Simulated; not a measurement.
Records of electronic-structure calculations.

## Electron–phonon scattering in Ca (Fm-3m)

It takes space group Fm-3m (No. 225, cubic). Conventional cell: a = 5.524 Å, b = 5.524 Å, c = 5.524 Å, α = 90.00°, β = 90.00°, γ = 90.00°. Ca has 12 Ca at 3.91 Å nearest.

```xyz
1
Lattice="0.0000 2.7621 2.7621 2.7621 0.0000 2.7621 2.7621 2.7621 0.0000" Properties=species:S:1:pos:R:3 pbc="T T T"
Ca    0.0000    0.0000    0.0000
```

```yaml
method: DFT PBE, scalar-relativistic, plane waves, PAW
program: unnamed code
settings_of_one_run: cutoff 420 eV, 12×12×12 k-mesh, Methfessel-Paxton occupations, smearing width 0.2 eV, 16×16×16 scattering mesh, 4×4×4 q-mesh
cost: 7 runs, 4.5 min in all on 4 threads of Arm Neoverse V1, shared host (the runs of this entry)
notes: In the run quoted no mode is imaginary at the wavevectors of the 4×4×4 mesh; wavevectors off that mesh are interpolated. Only scattering by harmonic phonons counts; impurities, grain boundaries and thermal expansion are left out.
run: PBE, q 4×4×4, k 12×12×12, scattering 16×16×16
coupling_constant_lambda: 0.125
log_mean_phonon_energy_omega_log: 11.4 meV
states_at_the_fermi_level: 0.687 states/eV/spin/cell
resistivity_at_300_k: 8.25 μΩ cm
drude_plasma_energy: 4.10 eV
resistivity_times_mean_free_path: 13.8 × 10⁻¹⁶ Ω m²
hall_coefficient_at_300_k: -24 × 10⁻¹¹ m³/C
change_between_its_two_finest_scattering_meshes: λ 20 %, resistivity at 300 K 3 %
time_of_that_run: 3.2 min
```

On the last rung that gave a resistivity at the base settings (q 4×4×4, k 12×12×12, scattering 16×16×16), Ca (Fm-3m) has λ = 0.13 and a phonon-limited resistivity of 8.25 μΩ cm at 300 K. The Sommerfeld coefficient follows from γ = (π²/3) k_B² N(E_F)(1 + λ) with both spins counted, 3.65 with the factor and 3.24 without (mJ/(mol K²), run with q 4×4×4, k 12×12×12, scattering 16×16×16).

[Logs are printed without paths, hosts, clocks, repeated set-up lines and the standing remarks that a program may print on its own settings, such as how far it seeks lower states.]

[Hosts, paths, dates, database ids (printed as entryN), source tags and the programs' standing remarks are cut or masked in the printed files.]
